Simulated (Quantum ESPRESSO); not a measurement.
# Band extrema and thermoelectric coefficients of NaI, part 2 of 3

Aim: where do the bands of NaI have their extrema, how heavy are electrons and holes, and what Seebeck coefficient follows?

Quantum ESPRESSO 7.5; DFT PBEsol, scalar-relativistic, plane waves, PseudoDojo norm-conserving pseudopotentials.

So far, gap on the ground-state mesh (eV): step 2 (a first look on a coarse mesh) 3.51.

**3. Ground state**

The self-consistent density of the unstrained cell, on which its band runs build.

File scf.in:

```
 &control
    calculation='scf',
    prefix='x',
    outdir='./tmp',
    pseudo_dir='./pseudo',
    tprnfor=.true.,
    tstress=.true.,
 /
 &system
    ibrav=0,
    nat=2,
    ntyp=2,
    ecutwfc=88.0,
    occupations='fixed',
    nbnd=10,
 /
 &electrons
    conv_thr=1.0d-12,
    mixing_beta=0.7,
    electron_maxstep=100,
 /
ATOMIC_SPECIES
 Na     22.9898  Na.upf
 I     126.9045  I.upf
CELL_PARAMETERS angstrom
     0.000000000    3.236400000    3.236400000
     3.236400000    0.000000000    3.236400000
     3.236400000    3.236400000    0.000000000
ATOMIC_POSITIONS crystal
 Na     0.000000000   0.000000000   0.000000000
 I      0.500000000   0.500000000   0.500000000
K_POINTS automatic
 6 6 6 0 0 0
```

On the command line:

```
$ OMP_NUM_THREADS=1 mpirun -n 4 pw.x -nk 4 -in scf.in > scf.out
```

The program printed:

```text
[banner, memory and clock lines left out]
Program PWSCF v.7.5

     Message from routine setup:
     using ibrav=0 with symmetry is DISCOURAGED, use correct ibrav instead

     G-vector sticks info

     bravais-lattice index     =            0
     lattice parameter (alat)  =       8.6492  a.u.
     unit-cell volume          =     457.5233 (a.u.)^3
     number of atoms/cell      =            2
     number of atomic types    =            2
     number of electrons       =        16.00
     number of Kohn-Sham states=           10
     kinetic-energy cutoff     =      88.0000  Ry
     charge density cutoff     =     352.0000  Ry
     scf convergence threshold =      1.0E-12
     mixing beta               =       0.7000
     number of iterations used =            8  plain     mixing
     Exchange-correlation= PBESOL
                           (   1   4  10   8   0   0   0)

     celldm(1)=   8.649202  celldm(2)=   0.000000  celldm(3)=   0.000000
     celldm(4)=   0.000000  celldm(5)=   0.000000  celldm(6)=   0.000000

     crystal axes: (cart. coord. in units of alat)
               a(1) = (   0.000000   0.707107   0.707107 )
               a(2) = (   0.707107   0.000000   0.707107 )
               a(3) = (   0.707107   0.707107   0.000000 )

     reciprocal axes: (cart. coord. in units 2 pi/alat)
               b(1) = ( -0.707107  0.707107  0.707107 )
               b(2) = (  0.707107 -0.707107  0.707107 )
               b(3) = (  0.707107  0.707107 -0.707107 )

     PseudoPot. # 1 for Na read from file:
     ./pseudo/Na.upf
     Pseudo is Norm-conserving, Zval =  9.0
     Using radial grid of 2016 points,  4 beta functions with:
                l(1) =   0
                l(2) =   0
                l(3) =   1
                l(4) =   1

     PseudoPot. # 2 for I  read from file:
     ./pseudo/I.upf
     Pseudo is Norm-conserving + core correction, Zval =  7.0
     Using radial grid of 1182 points,  6 beta functions with:
                l(1) =   0
                l(2) =   0
                l(3) =   1
                l(4) =   1
                l(5) =   2
                l(6) =   2

     atomic species   valence    mass     pseudopotential
     Na                9.00    22.98980     Na( 1.00)
     I                 7.00   126.90450     I ( 1.00)

     48 Sym. Ops., with inversion, found

   Cartesian axes

     site n.     atom                  positions (alat units)
         1        Na     tau(   1) = (   0.0000000   0.0000000   0.0000000  )
         2        I      tau(   2) = (   0.7071068   0.7071068   0.7071068  )

     number of k points=    16
                       cart. coord. in units 2pi/alat
        k(    1) = (   0.0000000   0.0000000   0.0000000), wk =   0.0092593
        k(    2) = (   0.1178511   0.1178511  -0.1178511), wk =   0.0740741
        k(    3) = (   0.2357023   0.2357023  -0.2357023), wk =   0.0740741
        k(    4) = (  -0.3535534  -0.3535534   0.3535534), wk =   0.0370370
        k(    5) = (   0.2357023   0.0000000  -0.0000000), wk =   0.0555556
        k(    6) = (   0.3535534   0.1178511  -0.1178511), wk =   0.2222222
        k(    7) = (  -0.2357023  -0.4714045   0.4714045), wk =   0.2222222
        k(    8) = (  -0.1178511  -0.3535534   0.3535534), wk =   0.2222222
        k(    9) = (   0.0000000  -0.2357023   0.2357023), wk =   0.1111111
        k(   10) = (   0.4714045   0.0000000  -0.0000000), wk =   0.0555556
        k(   11) = (  -0.1178511  -0.5892557   0.5892557), wk =   0.2222222
        k(   12) = (  -0.0000000  -0.4714045   0.4714045), wk =   0.1111111
        k(   13) = (  -0.7071068   0.0000000   0.0000000), wk =   0.0277778
        k(   14) = (  -0.2357023  -0.4714045   0.7071068), wk =   0.2222222
        k(   15) = (  -0.1178511  -0.3535534   0.5892557), wk =   0.2222222
        k(   16) = (  -0.7071068   0.2357023   0.0000000), wk =   0.1111111

     Dense  grid:    51109 G-vectors     FFT dimensions: (  54,  54,  54)

     Initial potential from superposition of free atoms

     starting charge      15.9935, renormalised to      16.0000
     Starting wfcs are    9 randomized atomic wfcs +    1 random wfcs

     per-process dynamical memory:    37.4 Mb

     Self-consistent Calculation

     iteration #  1     ecut=    88.00 Ry     beta= 0.70
     Davidson diagonalization with overlap
     ethr =  1.00E-02,  avg # of iterations =  4.9

     Threshold (ethr) on eigenvalues was too large:
     Diagonalizing with lowered threshold

     Davidson diagonalization with overlap
     ethr =  9.97E-05,  avg # of iterations =  3.2

     total energy              =    -117.34887439 Ry
     estimated scf accuracy    <       0.01495959 Ry

     iteration #  2     ecut=    88.00 Ry     beta= 0.70
     Davidson diagonalization with overlap
     ethr =  9.35E-05,  avg # of iterations =  2.2

     total energy              =    -117.35202320 Ry
     estimated scf accuracy    <       0.00131552 Ry

     iteration #  3     ecut=    88.00 Ry     beta= 0.70
     Davidson diagonalization with overlap
     ethr =  8.22E-06,  avg # of iterations =  3.6

     total energy              =    -117.35224531 Ry
     estimated scf accuracy    <       0.00006878 Ry

     iteration #  4     ecut=    88.00 Ry     beta= 0.70
     Davidson diagonalization with overlap
     ethr =  4.30E-07,  avg # of iterations =  2.9

     total energy              =    -117.35225197 Ry
     estimated scf accuracy    <       0.00000312 Ry

     iteration #  5     ecut=    88.00 Ry     beta= 0.70
     Davidson diagonalization with overlap
     ethr =  1.95E-08,  avg # of iterations =  2.0

     total energy              =    -117.35225245 Ry
     estimated scf accuracy    <       0.00000015 Ry

     iteration #  6     ecut=    88.00 Ry     beta= 0.70
     Davidson diagonalization with overlap
     ethr =  9.13E-10,  avg # of iterations =  2.6

     total energy              =    -117.35225250 Ry
     estimated scf accuracy    <       0.00000004 Ry

     iteration #  7     ecut=    88.00 Ry     beta= 0.70
     Davidson diagonalization with overlap
     ethr =  2.45E-10,  avg # of iterations =  2.0

     total energy              =    -117.35225251 Ry
     estimated scf accuracy    <          2.5E-09 Ry

     iteration #  8     ecut=    88.00 Ry     beta= 0.70
     Davidson diagonalization with overlap
     ethr =  1.59E-11,  avg # of iterations =  2.1

     total energy              =    -117.35225251 Ry
     estimated scf accuracy    <          2.4E-10 Ry

     iteration #  9     ecut=    88.00 Ry     beta= 0.70
     Davidson diagonalization with overlap
     ethr =  1.48E-12,  avg # of iterations =  2.0

     total energy              =    -117.35225251 Ry
     estimated scf accuracy    <          2.3E-11 Ry

     iteration # 10     ecut=    88.00 Ry     beta= 0.70
     Davidson diagonalization with overlap
     ethr =  1.44E-13,  avg # of iterations =  2.1

     End of self-consistent calculation

          k = 0.0000 0.0000 0.0000 (  6375 PWs)   bands (ev):

   -48.4980 -20.5844 -20.5844 -20.5844  -9.3538   1.7091   1.7091   1.7091
     5.2150   9.5908

          k = 0.1179 0.1179-0.1179 (  6375 PWs)   bands (ev):

   -48.4980 -20.5857 -20.5845 -20.5845  -9.2799   0.9586   1.6330   1.6330
     6.0373   9.0781

          k = 0.2357 0.2357-0.2357 (  6381 PWs)   bands (ev):

   -48.4979 -20.5885 -20.5846 -20.5846  -9.1234  -0.0812   1.4912   1.4912
     6.6768   9.3672

          k =-0.3536-0.3536 0.3536 (  6394 PWs)   bands (ev):

   -48.4979 -20.5899 -20.5847 -20.5847  -9.0401  -0.5024   1.4248   1.4248
     6.6601   9.1058

          k = 0.2357 0.0000-0.0000 (  6366 PWs)   bands (ev):

   -48.4980 -20.5855 -20.5848 -20.5848  -9.2567   0.9635   1.4935   1.4935
     6.3322   8.5556

          k = 0.3536 0.1179-0.1179 (  6350 PWs)   bands (ev):

   -48.4979 -20.5875 -20.5851 -20.5850  -9.1302   0.2099   1.2894   1.3288
     7.0973   8.4228

          k =-0.2357-0.4714 0.4714 (  6372 PWs)   bands (ev):

   -48.4979 -20.5891 -20.5854 -20.5851  -9.0216  -0.3022   1.0278   1.2948
     7.2490   8.3556

          k =-0.1179-0.3536 0.3536 (  6379 PWs)   bands (ev):

   -48.4979 -20.5887 -20.5857 -20.5847  -9.0476  -0.1795   0.9526   1.4193
     7.4165   8.5097

          k = 0.0000-0.2357 0.2357 (  6357 PWs)   bands (ev):

   -48.4979 -20.5870 -20.5853 -20.5844  -9.1792   0.4188   1.2259   1.5921
     6.9595   8.7371

          k = 0.4714 0.0000-0.0000 (  6374 PWs)   bands (ev):

   -48.4979 -20.5876 -20.5857 -20.5857  -9.0610   0.0793   1.1195   1.1195
     6.7084   7.5123

          k =-0.1179-0.5893 0.5893 (  6391 PWs)   bands (ev):

   -48.4979 -20.5882 -20.5864 -20.5857  -8.9828  -0.0948   0.7275   1.0607
     6.6920   7.7781

          k =-0.0000-0.4714 0.4714 (  6393 PWs)   bands (ev):

   -48.4979 -20.5878 -20.5873 -20.5853  -8.9762   0.1194   0.2355   1.1997
     7.2131   8.7467

          k =-0.7071 0.0000 0.0000 (  6386 PWs)   bands (ev):

   -48.4979 -20.5885 -20.5861 -20.5861  -8.9627  -0.2276   0.9542   0.9542
     6.1554   7.1471

          k =-0.2357-0.4714 0.7071 (  6369 PWs)   bands (ev):

   -48.4979 -20.5881 -20.5862 -20.5852  -9.0287  -0.0003   0.7779   1.1934
     7.5831   8.3472

          k =-0.1179-0.3536 0.5893 (  6384 PWs)   bands (ev):

   -48.4979 -20.5883 -20.5866 -20.5856  -8.9762  -0.0360   0.5153   1.0538
     7.6993   8.2431

          k =-0.7071 0.2357 0.0000 (  6410 PWs)   bands (ev):

   -48.4979 -20.5879 -20.5867 -20.5862  -8.9564   0.0094   0.5846   0.8096
     7.0299   8.1043

     highest occupied, lowest unoccupied level (ev):     1.7091    5.2150

!    total energy              =    -117.35225251 Ry
     estimated scf accuracy    <          5.7E-14 Ry

     The total energy is the sum of the following terms:
     one-electron contribution =     -78.73958520 Ry
     hartree contribution      =      42.80487613 Ry
     xc contribution           =     -21.46420390 Ry
     ewald contribution        =     -59.95333953 Ry

     convergence has been achieved in  10 iterations

     Forces acting on atoms (cartesian axes, Ry/au):

     atom    1 type  1   force =    -0.00000000   -0.00000000    0.00000000
     atom    2 type  2   force =    -0.00000000   -0.00000000    0.00000000

     Total force =     0.000000     Total SCF correction =     0.000000

     Computing stress (Cartesian axis) and pressure

          total   stress  (Ry/bohr**3)                   (kbar)     P=       -5.20
  -0.00003537   0.00000000   0.00000000           -5.20        0.00        0.00
   0.00000000  -0.00003537   0.00000000            0.00       -5.20        0.00
   0.00000000   0.00000000  -0.00003537            0.00        0.00       -5.20

     XML data file, charge density, pseudopotentials, collected wavefunctions
```

It took 8.1 s on 4 MPI ranks of Arm Neoverse V1, shared host; peak memory 0.1 GiB; 32 s of CPU time.

Numbers from this step:

| Property | Result |
| --- | --- |
| pressure | -0.52 GPa |
| gap on the ground-state mesh | 3.506 eV |

At this level the gap is 3.51 eV on the k-mesh of the self-consistent run, which can miss the band edges.

**4. Bands over the whole zone**

Transport needs the bands over the whole zone. They are solved at fixed density on 18×18×18 points, with empty bands.

File nscf.in:

```
 &control
  verbosity = 'high'
    calculation='nscf',
    prefix='x',
    outdir='./tmp',
    pseudo_dir='./pseudo',
 /
 &system
  nbnd = 16
    ibrav=0,
    nat=2,
    ntyp=2,
    ecutwfc=88.0,
    occupations='fixed',
 /
 &electrons
  diago_full_acc = .true.
  diago_thr_init = 1.0d-9
    conv_thr=1.0d-12,
    mixing_beta=0.7,
    electron_maxstep=100,
 /
ATOMIC_SPECIES
 Na     22.9898  Na.upf
 I     126.9045  I.upf
CELL_PARAMETERS angstrom
     0.000000000    3.236400000    3.236400000
     3.236400000    0.000000000    3.236400000
     3.236400000    3.236400000    0.000000000
ATOMIC_POSITIONS crystal
 Na     0.000000000   0.000000000   0.000000000
 I      0.500000000   0.500000000   0.500000000
K_POINTS automatic
 18 18 18 0 0 0
```

On the command line:

```
$ OMP_NUM_THREADS=1 mpirun -n 4 pw.x -nk 4 -in nscf.in > nscf.out
```

The program printed:

```text
[banner, memory and clock lines left out]
Program PWSCF v.7.5

     Atomic positions and unit cell read from directory:
     ./tmp/x.save/

     Message from routine setup:
     using ibrav=0 with symmetry is DISCOURAGED, use correct ibrav instead

     G-vector sticks info

     bravais-lattice index     =            0
     lattice parameter (alat)  =       8.6492  a.u.
     unit-cell volume          =     457.5233 (a.u.)^3
     number of atoms/cell      =            2
     number of atomic types    =            2
     number of electrons       =        16.00
     number of Kohn-Sham states=           16
     kinetic-energy cutoff     =      88.0000  Ry
     charge density cutoff     =     352.0000  Ry
     Exchange-correlation= PBESOL
                           (   1   4  10   8   0   0   0)

     celldm(1)=   8.649202  celldm(2)=   0.000000  celldm(3)=   0.000000
     celldm(4)=   0.000000  celldm(5)=   0.000000  celldm(6)=   0.000000

     crystal axes: (cart. coord. in units of alat)
               a(1) = (   0.000000   0.707107   0.707107 )
               a(2) = (   0.707107   0.000000   0.707107 )
               a(3) = (   0.707107   0.707107   0.000000 )

     reciprocal axes: (cart. coord. in units 2 pi/alat)
               b(1) = ( -0.707107  0.707107  0.707107 )
               b(2) = (  0.707107 -0.707107  0.707107 )
               b(3) = (  0.707107  0.707107 -0.707107 )

     PseudoPot. # 1 for Na read from file:
     ./pseudo/Na.upf
     Pseudo is Norm-conserving, Zval =  9.0
     Using radial grid of 2016 points,  4 beta functions with:
                l(1) =   0
                l(2) =   0
                l(3) =   1
                l(4) =   1

     PseudoPot. # 2 for I  read from file:
     ./pseudo/I.upf
     Pseudo is Norm-conserving + core correction, Zval =  7.0
     Using radial grid of 1182 points,  6 beta functions with:
                l(1) =   0
                l(2) =   0
                l(3) =   1
                l(4) =   1
                l(5) =   2
                l(6) =   2

     atomic species   valence    mass     pseudopotential
     Na                9.00    22.98980     Na( 1.00)
     I                 7.00   126.90450     I ( 1.00)

     48 Sym. Ops., with inversion, found

   Cartesian axes

     site n.     atom                  positions (alat units)
         1        Na     tau(   1) = (   0.0000000   0.0000000   0.0000000  )
         2        I      tau(   2) = (   0.7071068   0.7071068   0.7071068  )

   Crystallographic axes

     site n.     atom                  positions (cryst. coord.)
         1        Na     tau(   1) = (  0.0000000  0.0000000  0.0000000  )
         2        I      tau(   2) = (  0.5000000  0.5000000  0.5000000  )

     number of k points=   195
                       cart. coord. in units 2pi/alat
        k(    1) = (   0.0000000   0.0000000   0.0000000), wk =   0.0003429
        k(    2) = (   0.0392837   0.0392837  -0.0392837), wk =   0.0027435
        k(    3) = (   0.0785674   0.0785674  -0.0785674), wk =   0.0027435
        k(    4) = (   0.1178511   0.1178511  -0.1178511), wk =   0.0027435
        k(    5) = (   0.1571348   0.1571348  -0.1571348), wk =   0.0027435
        k(    6) = (   0.1964186   0.1964186  -0.1964186), wk =   0.0027435
        [...]

                       cryst. coord.
        k(    1) = (   0.0000000   0.0000000   0.0000000), wk =   0.0003429
        k(    2) = (  -0.0000000  -0.0000000   0.0555556), wk =   0.0027435
        k(    3) = (  -0.0000000  -0.0000000   0.1111111), wk =   0.0027435
        k(    4) = (   0.0000000   0.0000000   0.1666667), wk =   0.0027435
        k(    5) = (  -0.0000000  -0.0000000   0.2222222), wk =   0.0027435
        k(    6) = (  -0.0000000  -0.0000000   0.2777778), wk =   0.0027435
        [...]

     Dense  grid:    51109 G-vectors     FFT dimensions: (  54,  54,  54)

     Dynamical RAM for                 wfc:       1.56 MB

     Dynamical RAM for     wfc (w. buffer):       1.56 MB

     Dynamical RAM for           str. fact:       1.56 MB

     Dynamical RAM for           local pot:       0.00 MB

     Dynamical RAM for          nlocal pot:       2.53 MB

     Dynamical RAM for                qrad:       3.01 MB

     Dynamical RAM for          rho,v,vnew:       5.94 MB

     Dynamical RAM for           G-vectors:       3.31 MB

     Dynamical RAM for          h,s,v(r/c):       0.05 MB

     Dynamical RAM for          <psi|beta>:       0.01 MB

     Dynamical RAM for                 psi:       3.11 MB

     Dynamical RAM for                hpsi:       3.11 MB

     Dynamical RAM for      wfcinit/wfcrot:       3.12 MB

     The potential is recalculated from file :
     ./tmp/x.save/charge-density

     Starting wfcs are    9 randomized atomic wfcs +    7 random wfcs

     Band Structure Calculation
     Davidson diagonalization with overlap

     Computing kpt #:     1  of    49 on this pool

     Computing kpt #:     2  of    49 on this pool

     Computing kpt #:     3  of    49 on this pool

     Computing kpt #:     4  of    49 on this pool

     Computing kpt #:     5  of    49 on this pool

     Computing kpt #:     6  of    49 on this pool

     Computing kpt #:     7  of    49 on this pool

     Computing kpt #:     8  of    49 on this pool

     Computing kpt #:     9  of    49 on this pool

     Computing kpt #:    10  of    49 on this pool

     Computing kpt #:    11  of    49 on this pool

     Computing kpt #:    12  of    49 on this pool

     Computing kpt #:    13  of    49 on this pool

     Computing kpt #:    14  of    49 on this pool

     Computing kpt #:    15  of    49 on this pool

     Computing kpt #:    16  of    49 on this pool

[...]
Computing kpt #:    42  of    49 on this pool

     Computing kpt #:    43  of    49 on this pool

     Computing kpt #:    44  of    49 on this pool

     Computing kpt #:    45  of    49 on this pool

     Computing kpt #:    46  of    49 on this pool

     Computing kpt #:    47  of    49 on this pool

     Computing kpt #:    48  of    49 on this pool

     Computing kpt #:    49  of    49 on this pool

     ethr =  1.00E-09,  avg # of iterations = 31.4

     End of band structure calculation

          k = 0.0000 0.0000 0.0000 (  6375 PWs)   bands (ev):

   -48.4980 -20.5844 -20.5844 -20.5844  -9.3538   1.7091   1.7091   1.7091
     5.2150   9.5908   9.5908   9.5908  11.5010  11.5010  12.0444  13.2588

          k = 0.0393 0.0393-0.0393 (  6348 PWs)   bands (ev):

   -48.4980 -20.5845 -20.5844 -20.5844  -9.3450   1.6010   1.6997   1.6997
     5.3370   9.4814   9.6287   9.6287  11.3617  11.3617  12.2459  13.2044

          k = 0.0786 0.0786-0.0786 (  6360 PWs)   bands (ev):

   -48.4980 -20.5850 -20.5844 -20.5844  -9.3196   1.3224   1.6730   1.6730
     5.6490   9.2573   9.7214   9.7214  11.1040  11.1040  12.6028  13.2224

          k = 0.1179 0.1179-0.1179 (  6375 PWs)   bands (ev):

   -48.4980 -20.5857 -20.5845 -20.5845  -9.2799   0.9586   1.6330   1.6330
     6.0373   9.0779   9.7867   9.7867  10.9595  10.9595  12.5160  13.8408

     [... levels at further points cut ...]
          k =-0.7071 0.3143-0.0000 (  6380 PWs)   bands (ev):

   -48.4979 -20.5875 -20.5871 -20.5863  -8.9546   0.1797   0.3780   0.7700
     7.4385   8.7415   9.4517   9.6569  13.5093  13.8112  14.4718  15.2446

     highest occupied, lowest unoccupied level (ev):     1.7091    5.2150

     XML data file, pseudopotentials, collected wavefunctions
```

Run time: 60 s. Hardware: 4 MPI ranks; peak memory 0.08 GiB.

Numbers from this step:

```yaml
gap_on_the_band_mesh: 3.506 eV
```

(Part 2 of 3 ends here.)

[Launcher and loader lines and one remark on files are left out of these logs.]

[Logs are printed without paths, hosts, clocks, repeated set-up lines and the standing remarks that a program may print on its own settings, such as how far it seeks lower states.]

[Hosts, paths, dates, database ids (printed as entryN), source tags and the programs' standing remarks are cut or masked in the printed files.]
